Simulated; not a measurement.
# Ba2CeSnO6 (Fm-3m): G0W0 levels on several kinds of atomic data

Aim: G0W0 levels of Ba2CeSnO6 (Fm-3m) at Γ with PAW set soft_1, hard PAW and all-electron data.

Calculated with an electronic-structure code; G0W0 on PBE, plane waves, several kinds of atomic data.

In doubt: one-shot GW on d or f shells is unsure, so the values of those runs are not to be relied on.

## Step 1: The structure

It takes space group Fm-3m (No. 225, cubic). The conventional cell has a = 8.659 Å, b = 8.659 Å, c = 8.659 Å, α = 90.00°, β = 90.00°, γ = 90.00°. Ba has 12 O at 3.06 Å nearest. Nearest to Ce lie 6 O at 2.23 Å. Sn has 6 O at 2.10 Å nearest. Nearest to O lie 1 Sn at 2.10 Å and 1 Ce at 2.23 Å and 4 Ba at 3.06 Å. Farther neighbours and most contacts between anions are not listed.

The cell and positions are those that the Materials Project relaxed with its own functionals (PBE, PBE+U or r2SCAN), kept fixed. Spin-orbit coupling is left out unless a step names it.

## Step 2: PAW set soft_1 data

G0W0 replaces the xc potential by the self-energy, built once from these orbitals. Only a window of levels is corrected, while the sums run over the empty bands that the input names. This step takes PAW set soft_1 files.

This step: G0W0 on PBE, plane waves, PAW; PAW set soft_1.

Contents of input.yaml:

```yaml
crystal:
  lattice:
    - [0.0, 4.32948904, 4.32948904]
    - [4.32948904, 0.0, 4.32948904]
    - [4.32948904, 4.32948904, 0.0]
  atoms:
    - { symbol: Ba, position: [0.25, 0.25, 0.25] }
    - { symbol: Ba, position: [0.75, 0.75, 0.75] }
    - { symbol: Ce, position: [0.0, 0.0, 0.0] }
    - { symbol: Sn, position: [0.5, 0.5, 0.5] }
    - { symbol: O, position: [0.74212518, 0.25787482, 0.25787482] }
    - { symbol: O, position: [0.25787482, 0.74212518, 0.74212518] }
    - { symbol: O, position: [0.25787482, 0.74212518, 0.25787482] }
    - { symbol: O, position: [0.74212518, 0.25787482, 0.74212518] }
    - { symbol: O, position: [0.25787482, 0.25787482, 0.74212518] }
    - { symbol: O, position: [0.74212518, 0.74212518, 0.25787482] }
kpoints:
  mp_grid: { grid: [2, 2, 2] }
hamiltonian:
  xc: pbe
  pseudopotentials: { kind: paw, paw: { folder: soft_1 } }
scf:
  occupations: { method: fixed }
gw:
  n_empty_bands: 677
  ecut_chi: 150.0
  qp_bands: [v6, c3]
  qp_kpoints: [[0, 0, 0]]
  screening: { model: contour_deformation }
```

Launch:

```bash
$ dft run input.yaml --threads 2 --pin off --max-ram 92160MiB --backend cuda --events-out ev --progress --plain --runs-dir out --devices 1 --max-vram 13GiB
```

Numbers of over 12 decimals in the logs are rounded to 6 here.

The program printed:

```text
GPUs: using 1 of 1 available (devices: 1).
Engine: dft, x86_64-unknown-linux-gnu
Pseudopotentials: kind: paw
Pseudopotential: Ba, paw, valence charge 10, recommended cutoff 420 eV (normal), soft_1/Ba.paw
Pseudopotential: Ce, paw, valence charge 12, recommended cutoff 420 eV (normal), soft_1/Ce.paw
Pseudopotential: Sn, paw, valence charge 14, recommended cutoff 420 eV (normal), soft_1/Sn.paw
Pseudopotential: O, paw, valence charge 6, recommended cutoff 420 eV (normal), soft_1/O.paw
Functional definition: PBE
  parameter kappa = 0.804
  parameter beta = 0.066725
  exchange = pbe_x(kappa = kappa, mu = beta*pi^2/3)
  correlation = pbe_c(beta = beta)
device memory: the entry about to start is reckoned to put 2.5 GiB on a device that reports 40.0 GiB free (of which the cap on the GPU budget leaves the run 13.0 GiB)
GPU FFT provider: cuFFT
GPU libraries: cuBLAS 13.8.2, cuFFT 12.4.0, cuSOLVER 12.3.4
Crystal: 10 atoms, lattice volume = 162.308 Å³
Basis set: ecut = 420 eV, 3143 PW (Γ)
Bands: 51, of which v1, the nominal top of the filled ones, is band 41 counted from 1 (40 counted from 0)
Symmetry: 48 space group operations
Space group: Fm-3m (ITA 225), of the structure as read, at distance tolerance 5.5e-5 Å
k-points: 3 of 8
Non-local potential: Ba, projectors of the file, l = 0: 3, l = 1: 2, l = 2: 2, l = 3: 2
Non-local potential: Ce, projectors of the file, l = 0: 3, l = 1: 2, l = 2: 2, l = 3: 3
Non-local potential: Sn, projectors of the file, l = 0: 2, l = 1: 2, l = 2: 2, l = 3: 1
Non-local potential: O, projectors of the file, l = 0: 2, l = 1: 2, l = 2: 1
PAW form: soft (Blöchl's): semilocal exchange-correlation on the pseudo side does not see the compensation charge
PAW one-centre angular grid: Ba, 194 points (default); XC on 64 Gauss nodes
PAW one-centre angular grid: Ce, 590 points (default); XC on 64 Gauss nodes
PAW one-centre angular grid: Sn, 590 points (default); XC on 64 Gauss nodes
PAW one-centre angular grid: O, 110 points (default); XC on 64 Gauss nodes
Initial density: superposition of atomic densities (chi_scale 0.1, normalization cell, long waves kept (reshape's long-wave potential 0.01 eV rms))
Initial wavefunctions: pseudopotential atomic-orbital guess
GPU buffer pool allocated for 91125 grid points (all kernels)
GPU transforms: local potential and band sums: pruned to the plane-wave sphere, on 45×45×45
Functional: x = pbe(κ = 0.804, μ = 0.219515), c = pbe(β = 0.066725)
SCF iter   1: F=—  HF=-27920.142275 eV  |F-HF|=—  |Δ(HF+E_count)|=         —  Δρ=1.18e-1  dr2=4.62e1  ethr=3.10e-3  ⟨swp⟩=4.0  Hψ=551  notcnv=0  defer=13
preconditioner: auto → Resta (q_TF=auto, 2.435 Å⁻¹)  ε∞=6.3  [insulator: Δε(μ)=0.412 eV  Ē_g=11.062 eV  n_scr=50 (ndim 8)  ℏωp=25.4 eV  f_vac=0.000  ε∞_Penn≈6.3]
SCF iter   2: F=—  HF=-27922.296083 eV  |F-HF|=—  |Δ(HF+E_count)|=    2.15e0  Δρ=1.04e-1  dr2=1.90e1  ethr=3.10e-3  ⟨swp⟩=4.3  Hψ=379  notcnv=0  defer=16
SCF iter   3: F=—  HF=-27917.583626 eV  |F-HF|=—  |Δ(HF+E_count)|=    4.71e0  Δρ=5.49e-2  dr2=5.36e0  ethr=3.10e-3  ⟨swp⟩=3.7  Hψ=406  notcnv=0  defer=12
SCF iter   4: F=—  HF=-27916.818376 eV  |F-HF|=—  |Δ(HF+E_count)|=   7.65e-1  Δρ=5.44e-2  dr2=9.04e0  ethr=3.10e-3  ⟨swp⟩=3.7  Hψ=430  notcnv=0  defer=11
SCF iter   5: F=—  HF=-27916.522843 eV  |F-HF|=—  |Δ(HF+E_count)|=   2.96e-1  Δρ=4.57e-2  dr2=5.75e0  ethr=3.10e-3  ⟨swp⟩=2.0  Hψ=208  notcnv=0  defer=10
SCF iter   6: F=—  HF=-27916.091780 eV  |F-HF|=—  |Δ(HF+E_count)|=   4.31e-1  Δρ=5.96e-3  dr2=6.53e-2  ethr=3.10e-3  ⟨swp⟩=2.7  Hψ=237  notcnv=0  defer=17
SCF iter   7: F=—  HF=-27916.083975 eV  |F-HF|=—  |Δ(HF+E_count)|=   7.81e-3  Δρ=1.34e-3  dr2=4.76e-3  ethr=7.96e-5  ⟨swp⟩=3.0  Hψ=284  notcnv=0  defer=18
SCF iter   8: F=—  HF=-27916.083846 eV  |F-HF|=—  |Δ(HF+E_count)|=   1.29e-4  Δρ=5.10e-4  dr2=7.23e-4  ethr=5.80e-6  ⟨swp⟩=2.0  Hψ=154  notcnv=0  defer=20
SCF iter   9: F=—  HF=-27916.083814 eV  |F-HF|=—  |Δ(HF+E_count)|=   3.13e-5  Δρ=7.77e-5  dr2=1.24e-5  ethr=8.81e-7  ⟨swp⟩=2.0  Hψ=209  notcnv=0  defer=19
SCF iter  10: F=—  HF=-27916.083818 eV  |F-HF|=—  |Δ(HF+E_count)|=   4.06e-6  Δρ=5.67e-5  dr2=8.34e-6  ethr=1.51e-8  ⟨swp⟩=2.0  Hψ=265  notcnv=0  defer=10
SCF iter  11: F=—  HF=-27916.083818 eV  |F-HF|=—  |Δ(HF+E_count)|=   4.51e-7  Δρ=2.39e-5  dr2=1.44e-6  ethr=1.02e-8  ⟨swp⟩=1.0  Hψ=144  notcnv=0  defer=10
SCF iter  12: F=-27916.083818 eV  HF=-27916.083818 eV  |F-HF|=5.51e-8  |Δ(HF+E_count)|=   1.55e-7  Δρ=5.08e-6  dr2=5.46e-8  ethr=1.22e-10  ⟨swp⟩=10.7  Hψ=701  notcnv=0
SCF 1 converged in 12 iterations: F = -27916.083818 eV  dr2 = 5.46e-8
[...]
device memory: the entry about to start is reckoned to put 3.1 GiB on a device that reports 40.1 GiB free (of which the cap on the GPU budget leaves the run 13.0 GiB)
NSCF: frozen V_eff on 3 k-points
[...]
device memory: the entry about to start is reckoned to put 4.0 GiB on a device that reports 40.2 GiB free (of which the cap on the GPU budget leaves the run 13.0 GiB)
NSCF: frozen V_eff on 3 k-points
G₀W₀ screening: q 1/3
[... further progress lines ...]
device memory: the entry about to start is reckoned to put 1.1 GiB on a device that reports 44.0 GiB free (of which the cap on the GPU budget leaves the run 13.0 GiB)
NSCF: frozen V_eff on 1 k-points
device memory: the entry about to start is reckoned to put 1.1 GiB on a device that reports 44.0 GiB free (of which the cap on the GPU budget leaves the run 13.0 GiB)
NSCF: frozen V_eff on 1 k-points
SCF converged after 12 iterations
Free energy (F): -27916.083818 eV
Harris-Foulkes:  -27916.083818 eV  (|F-HF|=5.51e-8)
Internal energy: -27916.083818 eV  (E = F + TS)
E sigma→0 (E₀):  -27916.083818 eV
Fermi energy:    8.933514 eV
--- Per-component energies (eV) ---
  E_band       = -97.480692
  E_kinetic    = 1739.522347
  E_local      = -4201.781358  (includes V_loc(G=0)·N_el)
  E_nonlocal   = 743.234125
  E_hartree    = 1718.250641
  E_xc         = -1102.712881
  E_vxc        = -1062.412265  (∫ρ·V_xc dr)
  E_paw        = -21312.535922  (= ΣΔE_a)
  E_vpaw       = -752.550819  (= ΣTr[D̂ρ^β])
  E_aug_tail   = 0.004914  (compensation charges beyond the density's cutoff)
  E_ewald      = -5500.065685
  E_smearing   = -0.000000  (= −TS)
  E_closure    = -0.000000  (closes the sum)
  Σ components = -27916.083818   (vs F -27916.083818, Δ=0.00e0)
--- Band table (eV) ---
  k-point 0: bands = [... 37 lower, 8.1957, 8.9335, 8.9335, 8.9335, 11.1706, 11.4735, 11.4735, 11.4735, ... 6 higher]
  k-point 1: bands = [... 37 lower, 8.3684, 8.4179, 8.7712, 8.7712, 11.1683, 11.4314, 11.4314, 11.4381, ... 6 higher]
  k-point 2: bands = [... 37 lower, 8.2067, 8.3470, 8.3470, 8.8905, 11.1696, 11.4234, 11.4234, 11.4674, ... 6 higher]
--- G₀W₀: contour deformation, 6 samples at zero and on the imaginary axis and 1 off it, 8 q-points, 677 empty bands' worth ---
  eigenvalues of the whole cell's RPA ε∞ on this k-mesh (on a slab, of 1 + 4πα/V) = 4.9037, 4.9037, 4.9037; static W/v taken at q = 0 is 0.203929
  bands read: the sum over 718 bands ends inside a degenerate multiplet in 2 slots, whose members it reads at an even weight; the widest, k=0: bands 717 to 719 (counted from 1) at 2/3 each
  `?` marks the rows in doubt; gw_qp.tsv's column doubts and the gw_qp event give each row's grounds
    ik  band        ε_KS         Σx   Σc(E_QP)       V_xc       Z   E_QP_lin       E_QP  E_QP is
     0    36      8.1957   -25.6867     4.1298   -21.1752  0.7074     7.8106     7.8141  root
     0    37      8.1957   -25.6867     4.1298   -21.1752  0.7074     7.8106     7.8141  root
     0    38      8.1957   -25.6867     4.1298   -21.1752  0.7074     7.8106     7.8141  root
     0    39      8.9335   -25.5914     4.7419   -20.2879  0.7185     8.3651     8.3720  root
     0    40      8.9335   -25.5914     4.7419   -20.2879  0.7185     8.3651     8.3720  root
     0    41      8.9335   -25.5914     4.7419   -20.2879  0.7185     8.3651     8.3720  root
     0    42     11.1706   -22.5320   -12.9375   -37.4500  0.5735    13.4940    13.1511  root ?
     0    43     11.4735   -23.5130   -12.1923   -37.6442  0.5742    13.7410    13.4124  root ?
     0    44     11.4735   -23.5130   -12.1923   -37.6442  0.5742    13.7410    13.4124  root ?
```

The job ended after 13 s (1 × NVIDIA H100 80GB HBM3 (shared by 6 runs) with 2 threads of AMD EPYC 7R13 (Zen 3), shared host; peak memory 1.5 GiB; 12 s of CPU time).

The column dr2 measures how far the density is from self-consistency, as an energy; F and HF (Harris–Foulkes) agree once it is small.

Numbers from this step:

```yaml
bands_summed: 718
rpa_eps_infinity_on_this_mesh_eigenvalues: 4.904, 4.904, 4.904
plane_waves_in_the_screening_matrix: 645
q_points_in_the_mesh: 8
least_direct_g0w0_gap_on_the_computed_points: 4.779 eV
```

## Step 3: Hard PAW data

This step: G0W0 on PBE, plane waves, PAW.

Changes to input.yaml since step 2:

```diff
@@ -20,3 +20,3 @@
   xc: pbe
-  pseudopotentials: { kind: paw, paw: { folder: soft_1 } }
+  pseudopotentials: { kind: paw, source: dft }
 scf:
```

The program printed:

```text
GPUs: using 1 of 1 available (devices: 1).
[...]
GPU FFT provider: cuFFT
GPU libraries: cuBLAS 13.8.2, cuFFT 12.4.0, cuSOLVER 12.3.4
Crystal: 10 atoms, lattice volume = 162.308 Å³
Basis set: ecut = 930 eV, 10417 PW (Γ)
Bands: 55, of which v1, the nominal top of the filled ones, is band 45 counted from 1 (44 counted from 0)
[... 1 set-up line left out ...]
[...]
k-points: 3 of 8
[...]
GPU buffer pool allocated for 729000 grid points (all kernels)
[...]
SCF iter   1: F=—  HF=-31595.885292 eV  |F-HF|=—  |Δ(HF+E_count)|=         —  Δρ=1.47e-1  dr2=5.99e1  ethr=3.10e-3  ⟨swp⟩=5.0  Hψ=574  notcnv=0  defer=9
[...]
SCF iter  13: F=-31591.956346 eV  HF=-31591.956346 eV  |F-HF|=2.38e-8  |Δ(HF+E_count)|=   2.13e-7  Δρ=3.40e-6  dr2=2.41e-8  ethr=1.11e-10  ⟨swp⟩=16.7  Hψ=1045  notcnv=0
SCF 1 converged in 13 iterations: F = -31591.956346 eV  dr2 = 2.41e-8
[...]
NSCF: frozen V_eff on 3 k-points
[...]
G₀W₀ screening: q 1/3
[... further progress lines ...]
[...]
SCF converged after 13 iterations
Free energy (F): -31591.956346 eV
[...]
Internal energy: -31591.956346 eV  (E = F + TS)
E sigma→0 (E₀):  -31591.956346 eV
Fermi energy:    9.323839 eV
[...]
--- Band table (eV) ---
  k-point 0: bands = [... 41 lower, 8.5840, 9.3238, 9.3238, 9.3238, 11.5666, 11.8689, 11.8689, 11.8689, ... 6 higher]
  k-point 1: bands = [... 41 lower, 8.7583, 8.8075, 9.1597, 9.1597, 11.5643, 11.8268, 11.8268, 11.8327, ... 6 higher]
  k-point 2: bands = [... 41 lower, 8.5952, 8.7352, 8.7352, 9.2804, 11.5656, 11.8187, 11.8187, 11.8630, ... 6 higher]
[...]
0    40      8.5840   -25.6776     4.1061   -21.1604  0.7076     8.1689     8.1730  root
     0    41      8.5840   -25.6776     4.1061   -21.1604  0.7076     8.1689     8.1730  root
     0    42      8.5840   -25.6776     4.1061   -21.1604  0.7076     8.1689     8.1730  root
     0    43      9.3238   -25.5929     4.7118   -20.2879  0.7184     8.7230     8.7307  root
     0    44      9.3238   -25.5929     4.7118   -20.2879  0.7184     8.7230     8.7307  root
     0    45      9.3238   -25.5929     4.7118   -20.2879  0.7184     8.7230     8.7307  root
     0    46     11.5666   -22.4695   -12.8943   -37.3658  0.5762    13.9021    13.5686  root ?
     0    47     11.8689   -23.4508   -12.1564   -37.5658  0.5769    14.1480    13.8275  root ?
     0    48     11.8689   -23.4508   -12.1564   -37.5658  0.5769    14.1480    13.8275  root ?
```

Elapsed: 18 s, on 1 × NVIDIA H100 80GB HBM3 (shared by 6 runs) with 2 threads; peak memory 2.1 GiB.

This step gave:

- bands summed: 722
- RPA ε∞ on this mesh (eigenvalues): 4.901, 4.901, 4.901
- plane waves in the screening matrix: 645
- q-points in the mesh: 8
- least direct G0W0 gap on the computed points: 4.838 eV

## Step 4: All-electron data

This step: G0W0 on PBE, plane waves, all-electron datasets made for the crystal.

Changes to input.yaml since step 3:

```diff
@@ -20,3 +20,3 @@
   xc: pbe
-  pseudopotentials: { kind: paw, source: dft }
+  pseudopotentials: { kind: all_electron }
 scf:
```

The program printed:

```text
GPUs: using 1 of 1 available (devices: 1).
[...]
GPU FFT provider: cuFFT
GPU libraries: cuBLAS 13.8.2, cuFFT 12.4.0, cuSOLVER 12.3.4
Crystal: 10 atoms, lattice volume = 162.308 Å³
Basis set: ecut = 2970 eV, 59679 PW (Γ), exchange–correlation on 240×240×240 points (8 copies of the dense FFT grid, shifted against one another)
Bands: 161, of which v1, the nominal top of the filled ones, is band 134 counted from 1 (133 counted from 0)
[...]
0   133     16.1335   -25.5924     4.7061   -20.2866  0.7200    15.5263    15.5339  root
     0   134     16.1335   -25.5924     4.7061   -20.2866  0.7200    15.5263    15.5339  root
     0   135     18.4177   -22.4444   -12.8631   -37.3536  0.5829    20.8303    20.4638  root ?
     0   136     18.7208   -23.4242   -12.1444   -37.5756  0.5836    21.0874    20.7278  root ?
     0   137     18.7208   -23.4242   -12.1444   -37.5756  0.5836    21.0874    20.7278  root ?
[key lines of the parts left out:]
SCF converged after 15 iterations
Free energy (F): -864235.509598 eV
Fermi energy:    16.133549 eV
```

It took 57 s on 1 × NVIDIA H100 80GB HBM3 (shared by 6 runs) with 2 threads; peak memory 7.3 GiB.

This step gave:

| Quantity | Value |
| --- | --- |
| bands summed | 811 |
| RPA ε∞ on this mesh (eigenvalues) | 4.890, 4.890, 4.890 |
| plane waves in the screening matrix | 645 |
| least direct G0W0 gap on the computed points | 4.930 eV |

## Step 5: The levels at Γ

PBE levels at Γ, in eV from the top filled level at Γ, which need not be the valence top:

| band | PAW set soft_1 | hard PAW | all-electron |
| --- | --- | --- | --- |
| v6 | -0.738 | -0.740 | -0.738 |
| v5 | -0.738 | -0.740 | -0.738 |
| v4 | -0.738 | -0.740 | -0.738 |
| v3 | 0.000 | 0.000 | 0.000 |
| v2 | 0.000 | 0.000 | 0.000 |
| v1 | 0.000 | 0.000 | 0.000 |
| c1 | 2.237 | 2.243 | 2.284 |
| c2 | 2.540 | 2.545 | 2.587 |
| c3 | 2.540 | 2.545 | 2.587 |

G0W0 levels at Γ, in eV from the top filled level at Γ, which need not be the valence top:

| band | PAW set soft_1 | hard PAW | all-electron |
| --- | --- | --- | --- |
| v6 | -0.558 | -0.558 | -0.565 |
| v5 | -0.558 | -0.558 | -0.565 |
| v4 | -0.558 | -0.558 | -0.565 |
| v3 | 0.000 | 0.000 | 0.000 |
| v2 | 0.000 | 0.000 | 0.000 |
| v1 | 0.000 | 0.000 | 0.000 |
| c1 | 4.779 | 4.838 | 4.930 |
| c2 | 5.040 | 5.097 | 5.194 |
| c3 | 5.040 | 5.097 | 5.194 |

Times are wall times on 1 × NVIDIA H100 80GB HBM3 (shared by 6 runs) with 2 threads of AMD EPYC 7R13 (Zen 3), shared host, good to a factor of about two.

| data | cutoff (eV) | plane waves | electrons | time | host memory (GiB) |
| --- | --- | --- | --- | --- | --- |
| PAW set soft_1 | 420 | 3143 | 82.0 | 13 s | 1.5 |
| hard PAW | 930 | 10417 | 90.0 | 18 s | 2.1 |
| all-electron | 2970 | 59679 | 268.0 | 57 s | 7.3 |

## Step 6: Summary of results

```json
{
 "PAW set soft_1": "direct gap at Γ 4.78 eV (start 2.24 eV)",
 "hard PAW": "direct gap at Γ 4.84 eV (start 2.24 eV)",
 "all-electron": "direct gap at Γ 4.93 eV (start 2.28 eV)",
 "settings": "2×2×2 mesh, 677 empty bands, screening to 150 eV"
}
```

Against the all-electron run, the direct G0W0 gap at Γ differs by −0.15 eV (PAW set soft_1) and −0.09 eV (hard PAW), and the starting gap by −0.05 and −0.04 eV. The largest difference in any level is −0.15 eV, for c2 on PAW set soft_1 data. All runs share mesh, empty bands and screening cutoff, which are modest; harder data converge more slowly in bands, so part of the differences is basis error. Empty 4f levels lie among the conduction bands. Their place in the start is unsure; it enters the screening, and the edge itself where they lie low. The runs have no spin polarisation. For a closed low-spin shell that is the natural state; where a d or f shell is open it is a constraint, and the gap is then not the crystal's own. The compound holds f electrons or empty f levels, where one-shot G0W0 is unsure. The many-body steps are scalar-relativistic: spin-orbit coupling is not in them.

[Paths, hosts, dates, memory and timing lines, banners, echoed tables and standing remarks are left out of the program output.]

[Logs are printed without paths, hosts, clocks, repeated set-up lines and the standing remarks that a program may print on its own settings, such as how far it seeks lower states.]

[Runs of the session that timed out or met a known fault of the program may be left out.]

[Cells called generated may have been cut or substituted from an entry of the Crystallography Open Database or the Materials Project.]

[Hosts, paths, dates, database ids (printed as entryN), source tags and the programs' standing remarks are cut or masked in the printed files.]
